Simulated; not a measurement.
# InAs (F-43m): Grüneisen parameters, part 2 of 2

Aim: how the phonons of InAs (F-43m) shift with volume, and the thermal expansion that follows.

DFT PBEsol, scalar-relativistic, plane waves, PAW; PAW set soft_1.

So far, highest frequency on the path or at a solved wavevector (cm⁻¹): step 2 (phonons on a q mesh) 222.

The database entry behind the starting cell differs from later determinations by our own check (about 0.4 % short), so it need not match the best structure at ambient conditions.

### Step 4. Phonons at the other volume, volume ratio 0.97

The phonons are repeated at this volume on the same k and q meshes.

The input, input.yaml:

```yaml
crystal:
  lattice:
    - [0.0, 3.0127947791, 3.0127947791]
    - [3.0127947791, 0.0, 3.0127947791]
    - [3.0127947791, 3.0127947791, 0.0]
  atoms:
    - { symbol: In, position: [0.0, 0.0, 0.0] }
    - { symbol: As, position: [0.25, 0.25, 0.25] }
kpoints:
  mp_grid: { grid: [12, 12, 12] }
hamiltonian:
  xc: pbesol
  pseudopotentials: { kind: paw, paw: { folder: soft_1 }, xc_functional: pbe }
scf:
  occupations: { method: methfessel_paxton, width: 0.2 }
output:
  eigenvalues: true
phonons:
  method: dfpt
  qmesh: [4, 4, 4]
  temperatures: { t_max: 1000, t_step: 50 }
  qpath:
    path:
      - [[0.0, 0.0, 0.0], [-0.5, -0.5, 0.0], [-0.375, -0.375, 0.25]]
      - [[-0.375, 0.0, 0.375], [0.0, 0.0, 0.0], [0.0, 0.0, 0.5], [-0.5, -0.25, 0.25], [-0.5, -0.5, 0.0]]
    npoints: 10
```

On the command line:

```
$ dft run input.yaml --threads 4 --pin off --max-ram 10240MiB --backend cpu --events-out ev --progress --plain --runs-dir out
```

Numbers of over 12 decimals in the logs are rounded to 6 here.

Output:

```text
[...]
Crystal: 2 atoms, lattice volume = 54.694 Å³
Basis set: ecut = 420 eV, 1067 PW (Γ), exchange–correlation on 60×60×60 points (8 copies of the dense FFT grid, shifted against one another)
Bands: 18, of which v1, the nominal top of the filled ones, is band 14 counted from 1 (13 counted from 0)
Symmetry: 24 space group operations
k-points: 72 of 1728 (time reversal used)
[...]
SCF iter   1: F=—  HF=-10338.980121 eV  |F-HF|=—  |Δ(HF+E_count)|=         —  Δρ=2.92e-2  dr2=3.73e-1  ethr=3.10e-3  ⟨swp⟩=5.2  Hψ=6573  notcnv=0
[...]
SCF iter   9: F=-10338.886942 eV  HF=-10338.886942 eV  |F-HF|=9.09e-12  |Δ(HF+E_count)|=  5.02e-10  S|Δr|=    0.00e0  Δρ=9.88e-8  dr2=4.80e-12  ethr=1.00e-12  ⟨swp⟩=4.0  Hψ=6006  notcnv=0
SCF 1 converged in 9 iterations: F = -10338.886942 eV  dr2 = 4.80e-12
[...]
SCF iter   3: F=-10338.886942 eV  HF=-10338.886942 eV  |F-HF|=3.64e-12  |Δ(HF+E_count)|=    0.00e0  S|Δr|=    0.00e0  Δρ=4.63e-8  dr2=8.61e-13  ethr=1.00e-12  ⟨swp⟩=1.0  Hψ=2880  notcnv=0
SCF 2 converged in 3 iterations: F = -10338.886942 eV  dr2 = 8.61e-13
k-points: 280 of 1728 (irreducible under 4 space group operations, time reversal used)
[...]
SCF iter   3: F=-10338.887108 eV  HF=-10338.887108 eV  |F-HF|=3.64e-12  |Δ(HF+E_count)|=  7.46e-11  Δρ=2.94e-7  dr2=3.57e-11  ethr=1.00e-12  ⟨swp⟩=6.0  Hψ=21014  notcnv=0
[...]
SCF 3 converged in 3 iterations: F = -10338.887108 eV  dr2 = 3.57e-11
NSCF: frozen V_eff on 31 k-points
[...]
SCF converged after 9 iterations
[...]
Free energy (F): -10338.886942 eV
[...]
Internal energy: -10338.887351 eV  (E = F + TS)
E sigma→0 (E₀):  -10338.887044 eV
Entropy (-TS):   0.000409 eV (0.204 meV/atom)
Fermi energy:    7.720064 eV
[...]
--- Band table (eV; the first three rows and the last of 72) ---
  k-point 0: bands = [... 10 lower, -4.2844, 7.4427, 7.6777, 7.6777, 7.6777, 11.5504, 11.5504, 11.5504]
  k-point 1: bands = [... 10 lower, -4.2097, 6.3824, 7.5836, 7.5836, 8.4783, 11.5745, 11.6885, 11.6885]
  k-point 2: bands = [... 10 lower, -3.9939, 5.1337, 7.3557, 7.3557, 8.8925, 11.9476, 12.0026, 12.0026]
  k-point 71: bands = [... 10 lower, -2.1584, 1.9065, 4.6507, 4.7285, 11.8947, 11.9054, 12.6364, 13.6690]
[...]
ASR residual: 6.608e-5 → 0.000e0 eV/Å²; symmetrization residual: 1.446e-5 eV/Å²
  ASR residual per site (eV/Å²): 6.61e-5 2.14e-5
  Γ frequencies (cm⁻¹): 0.00 0.00 0.00 216.63 216.63 216.63
--- Phonons (arbitrary-q DFPT): 8 irreducible q on the 4×4×4 mesh ---
[...]
interpolated dispersion: 62 rows × 6 modes
[...]
```

It took 3.5 min on 4 threads of Intel Xeon 6975P-C (Granite Rapids), shared host; peak memory 3.8 GiB.

Numbers from this step:

* sum-rule residual before enforcement: 6.61e-5 eV/Å²
* highest frequency on the path or at a solved wavevector: 232.6 cm⁻¹
* mean frequency: 147.2 cm⁻¹
* Debye temperature (second moment): 308 K
* logarithmic mean frequency: 121.5 cm⁻¹
* highest optical mode at the zone centre (no LO-TO term): 216.6 cm⁻¹
* lowest optical zone-centre mode: 216.6 cm⁻¹
* lowest mode on the q mesh (acoustic modes at Γ apart): 33.41 cm⁻¹
* zero-point energy per atom: 27.38 meV
* heat capacity at 300 K: 23.69 J/(mol atoms K)
* vibrational entropy at 300 K: 39.05 J/(mol atoms K)
* edges of the widest gap between branches, on path and mesh: 170.2, 184.9 cm⁻¹

Frequencies (cm⁻¹) solved at each irreducible wavevector; negative means imaginary. Frequencies by wavevector, by row:

```tsv
q in reciprocal lattice units	star	mode 1	mode 2	mode 3	mode 4	mode 5	mode 6
0 0 0	1	0	0	0	216.6	216.6	216.6
0 0 0.25	8	33.4	33.4	99.5	217.8	217.8	227.9
0 0 -0.5	4	37.8	37.8	150.5	209.9	219.1	219.1
0 0.25 0.25	6	44.7	44.7	103.2	217.4	217.4	228.4
0 0.25 -0.5	24	46.4	66	140.1	200.5	218.8	228.7
0 0.25 -0.25	12	46.3	66.9	125	203.3	217.3	231.1
0 -0.5 -0.5	3	44.2	44.2	170.2	199.7	220.6	220.6
0.25 -0.5 -0.25	6	58.9	72	150.1	184.9	221.2	231.1
```

The highest optical mode at the zone centre (no LO-TO term) is 216.6 cm⁻¹, +8.7 cm⁻¹ against the base run.

### Step 5. Relaxing at another volume, volume ratio 1.03

The volume is scaled by 1.03 and held; symmetry leaves nothing to relax, so this is a single point. The modes can then be followed against volume.

input.yaml, the sections that differ from step 4:

```yaml
crystal:
  lattice:
    - [0.0, 3.0736757229, 3.0736757229]
    - [3.0736757229, 0.0, 3.0736757229]
    - [3.0736757229, 3.0736757229, 0.0]
  atoms:
    - { symbol: In, position: [0.0, 0.0, 0.0] }
    - { symbol: As, position: [0.25, 0.25, 0.25] }
output:
  forces: true
  stress: true
  eigenvalues: true
# kpoints, hamiltonian, scf: as in step 4
# phonons: removed
```

Output:

```text
[...]
Crystal: 2 atoms, lattice volume = 58.077 Å³
Basis set: ecut = 420 eV, 1139 PW (Γ), exchange–correlation on 60×60×60 points (8 copies of the dense FFT grid, shifted against one another)
Bands: 18, of which v1, the nominal top of the filled ones, is band 14 counted from 1 (13 counted from 0)
Symmetry: 24 space group operations
[...]
k-points: 72 of 1728 (time reversal used)
[...]
--- Band table (eV; the first three rows and the last of 72) ---
  k-point 0: bands = [... 10 lower, -4.6819, 6.3669, 6.9016, 6.9016, 6.9016, 10.7456, 10.7456, 10.7456]
  k-point 1: bands = [... 10 lower, -4.6151, 5.5064, 6.8169, 6.8169, 7.5346, 10.7510, 10.8729, 10.8729]
  k-point 2: bands = [... 10 lower, -4.4224, 4.3622, 6.6101, 6.6101, 7.9447, 11.0593, 11.1660, 11.1660]
  k-point 71: bands = [... 10 lower, -2.8170, 1.3669, 4.1219, 4.2101, 10.8715, 11.0969, 11.6953, 12.8634]
[key lines of the parts left out:]
SCF converged after 7 iterations
Free energy (F): -10338.888138 eV
Fermi energy:    6.946415 eV
P = ⅓ Tr σ = -1.5276 GPa (-15.276 kbar)
```

It took 1.3 s on 4 threads; peak memory 0.43 GiB.

This step gave:

| Property | Result |
| --- | --- |
| pressure | -1.528 GPa |
| volume per atom | 29.04 Å³ |

The run ends at a pressure of -1.53 GPa.

### Step 6. Phonons at the other volume, volume ratio 1.03

The phonons are repeated at this volume on the same k and q meshes.

input.yaml: that of step 5 with these lines changed.

```diff
@@ -16,4 +16,11 @@
 output:
-  forces: true
-  stress: true
   eigenvalues: true
+phonons:
+  method: dfpt
+  qmesh: [4, 4, 4]
+  temperatures: { t_max: 1000, t_step: 50 }
+  qpath:
+    path:
+      - [[0.0, 0.0, 0.0], [-0.5, -0.5, 0.0], [-0.375, -0.375, 0.25]]
+      - [[-0.375, 0.0, 0.375], [0.0, 0.0, 0.0], [0.0, 0.0, 0.5], [-0.5, -0.25, 0.25], [-0.5, -0.5, 0.0]]
+    npoints: 10
```

Output:

```text
[...]
Crystal: 2 atoms, lattice volume = 58.077 Å³
Basis set: ecut = 420 eV, 1139 PW (Γ), exchange–correlation on 60×60×60 points (8 copies of the dense FFT grid, shifted against one another)
Bands: 18, of which v1, the nominal top of the filled ones, is band 14 counted from 1 (13 counted from 0)
Symmetry: 24 space group operations
k-points: 72 of 1728 (time reversal used)
[...]
k-point 71: bands = [... 10 lower, -2.8170, 1.3669, 4.1219, 4.2101, 10.8714, 11.0970, 11.6953, 12.8634]
[...]
ASR residual: 6.176e-5 → 0.000e0 eV/Å²; symmetrization residual: 1.364e-5 eV/Å²
  ASR residual per site (eV/Å²): 6.18e-5 3.51e-5
  Γ frequencies (cm⁻¹): 0.00 0.00 0.00 199.78 199.78 199.78
--- Phonons (arbitrary-q DFPT): 8 irreducible q on the 4×4×4 mesh ---
[...]
interpolated dispersion: 62 rows × 6 modes
[...]
[key lines of the parts left out:]
SCF converged after 10 iterations
Free energy (F): -10338.888138 eV
Fermi energy:    6.946377 eV
```

Elapsed: 3.8 min, on 4 threads; peak memory 4 GiB.

Numbers from this step:

```
sum-rule residual before enforcement                       : 6.18e-5 eV/Å²
highest frequency on the path or at a solved wavevector    : 212.7 cm⁻¹
mean frequency                                             : 137.5 cm⁻¹
Debye temperature (second moment)                          : 284 K
logarithmic mean frequency                                 : 117.1 cm⁻¹
highest optical mode at the zone centre (no LO-TO term)    : 199.8 cm⁻¹
lowest optical zone-centre mode                            : 199.8 cm⁻¹
lowest mode on the q mesh (acoustic modes at Γ apart)      : 35.64 cm⁻¹
zero-point energy per atom                                 : 25.57 meV
heat capacity at 300 K                                     : 23.87 J/(mol atoms K)
vibrational entropy at 300 K                               : 39.89 J/(mol atoms K)
edges of the widest gap between branches, on path and mesh : 159.2, 170 cm⁻¹
```

The highest optical mode at the zone centre (no LO-TO term) is 199.8 cm⁻¹, -8.2 cm⁻¹ against the base run.

### Step 7. Grüneisen parameters

The Grüneisen parameter of a mode is minus the logarithmic change of its frequency with volume, −d ln ω / d ln V; weighted by heat capacity it gives the expansion.

This step gave:

```yaml
bulk_modulus: 56 GPa
```

The phonon branches at the labelled points (cm⁻¹):

```tsv
point	branch 1	branch 2	branch 3	branch 4	branch 5	branch 6
Γ	0	0	0	208	208	208
halfway	46	46	99	208	208	220
X	48	48	164	192	210	210
halfway	51	56	160	187	210	214
U	54	65	149	182	209	220
jump to K	54	65	149	182	209	220
halfway	39	61	101	206	208	219
Γ	0	0	0	208	208	208
halfway	35	35	96	208	208	219
L	41	41	148	200	209	209
halfway	52	64	137	187	209	219
W	61	73	145	177	210	221
halfway	55	61	155	184	210	216
X	48	48	164	192	210	210
```

The same for volume x 0.97:

```tsv
point	branch 1	branch 2	branch 3	branch 4	branch 5	branch 6
Γ	0	0	0	217	217	217
X	44	44	170	200	221	221
U	51	64	154	190	219	231
K	51	64	154	190	219	231
Γ	0	0	0	217	217	217
L	38	38	150	210	219	219
W	59	72	150	185	221	231
X	44	44	170	200	221	221
```

The same for volume x 1.03:

```tsv
point	branch 1	branch 2	branch 3	branch 4	branch 5	branch 6
Γ	0	0	0	200	200	200
X	52	52	159	185	200	200
U	56	66	144	174	199	210
K	56	66	144	174	199	210
Γ	0	0	0	200	200	200
L	43	43	144	191	200	200
W	62	74	139	170	200	211
X	52	52	159	185	200	200
```

The first set of phonon branches as a text plot (rows in cm⁻¹):

```
    228 |
    218 |   *****      **************     ****      ***********
    208 |********************************************************
    199 |           *          *                ****
    189 |            ****   ***                     ****      ***
    179 |                ***                            ******
    170 |
    160 |           *****                                     ***
    150 |         **     **                      **         **
    141 |                  *                   **  *********
    131 |        *          *
    121 |                    **               *
    111 |       *              *             *
    102 |      *                *
     92 |                                   *
     82 |    **                  *         *
     73 |                         **                    *****
     63 |   *           *********         *          *** *****
     53 |       ***************  *                  * ***    ****
     44 |  * ***               *  ***    *    ********
     34 |   *                   **         ***
     24 | **                      ****  * *
     15 | *                         **   *
      5 |*                           ****
         Γ           X  U|K            Γ         L        W     X
```

Mode Grueneisen parameter -dln(w)/dln(V), modes matched by rank; at Γ the acoustic branches take the value of a neighbouring point of the path. The mode Grüneisen parameters at the labelled points ():

```tsv
point	branch 1	branch 2	branch 3	branch 4	branch 5	branch 6
Γ	-0.28	-0.28	1.33	1.35	1.35	1.35
halfway	-0.91	-0.91	1.33	1.53	1.53	1.19
X	-2.61	-2.61	1.11	1.31	1.66	1.66
halfway	-2.23	-1.43	1.14	1.37	1.65	1.60
U	-1.66	-0.52	1.16	1.45	1.63	1.55
jump to K	-1.66	-0.52	1.16	1.45	1.63	1.55
halfway	-0.99	-0.05	1.12	1.43	1.47	1.35
Γ	-0.99	-0.13	1.23	1.35	1.35	1.35
halfway	-1.06	-1.06	1.09	1.44	1.44	1.26
L	-2.19	-2.19	0.69	1.58	1.51	1.51
halfway	-1.16	-0.39	1.01	1.51	1.58	1.52
W	-0.75	-0.46	1.24	1.40	1.67	1.54
halfway	-1.47	-1.12	1.17	1.39	1.67	1.57
X	-2.61	-2.61	1.11	1.31	1.66	1.66
```

The mode Grüneisen parameters as a text plot (rows in , shown from -2.6 to 1.7 only):

```
   1.58 |      *****************               ******************
   1.40 |*******      ****** *******************       **********
   1.23 |  *********** *****     ******* *****          *******
   1.05 |            **     *****       *  ***        **       **
   0.87 |                                     **    **
   0.70 |                                       ****
   0.52 |
   0.34 |
   0.16 |
  -0.01 |                       *****
  -0.19 |                   ****     ***
  -0.37 |***               *            *             **
  -0.54 |   *            **              *           *  ****
  -0.72 |    **                           *         *    ****
  -0.90 |      *        *                  *           **    *
  -1.08 |                    ***********    *         *     *
  -1.25 |       *           *                *     *         *
  -1.43 |              *   *                         *        *
  -1.61 |                 *                   *
  -1.78 |        *       *                     *  * *         *
  -1.96 |               *                          *
  -2.14 |         **                            ***            *
  -2.32 |             **                                       *
  -2.49 |           * *                                         *
         Γ           X  U|K            Γ         L        W     X
```

(dS/dlnV)/C_V. The thermodynamic Grueneisen parameter by temperature:

```tsv
temperature (K)	thermodynamic Grueneisen parameter
50	-0.297
100	0.32
150	0.484
200	0.544
250	0.573
300	0.588
350	0.598
400	0.603
450	0.608
500	0.61
550	0.613
600	0.615
650	0.616
700	0.617
750	0.618
800	0.619
850	0.619
900	0.62
950	0.62
1000	0.621
```

Gamma C_V/(B V) at the static volume. Volume expansion against temperature:

```tsv
temperature (K)	volume expansion (1e-6/K)
50	-3
100	5.84
150	10.6
200	12.9
250	14.0
300	14.7
350	15.1
400	15.4
450	15.6
500	15.7
550	15.8
600	15.9
650	16
700	16.1
750	16.1
800	16.1
850	16.1
900	16.2
950	16.2
1000	16.2
```

### Step 8. Results

```json
{
  "bulk modulus": "56 GPa",
  "thermodynamic Grüneisen parameter at 300 K": "0.588",
  "volume expansion at 300 K, estimated": "14.72 × 10⁻⁶ K⁻¹"
}
```

In words: By this estimate the volume grows by 14.7 × 10⁻⁶ per kelvin at 300 K. The highest optical mode at Γ goes from 217 to 200 cm⁻¹ as the cell grows, a Grüneisen parameter of 1.35. Mode parameters on the path run from -2.6 to 1.7, with a median of 1.3. Modes with negative values stiffen as the cell grows and pull against the expansion. Branches are matched by rank, so values near crossings are rough. The expansion is the Grüneisen estimate at the static volume, with the static bulk modulus. Where the functional closes the gap at Γ, the partly filled states at that one point of a Γ-centred mesh soften the zone-centre modes by up to a few per cent. With no gap, or one that is small against the smearing, the frequencies hang on the k mesh and the smearing, most of all near Kohn anomalies. A semilocal functional can close a gap that the real compound would have, so the metallic treatment may be an artefact of the level. The PAW files were made for PBE and serve the other functionals too.

[Logs are printed without paths, hosts, clocks, repeated set-up lines and the standing remarks that a program may print on its own settings, such as how far it seeks lower states.]

[Hosts, paths, dates, database ids (printed as entryN), source tags and the programs' standing remarks are cut or masked in the printed files.]
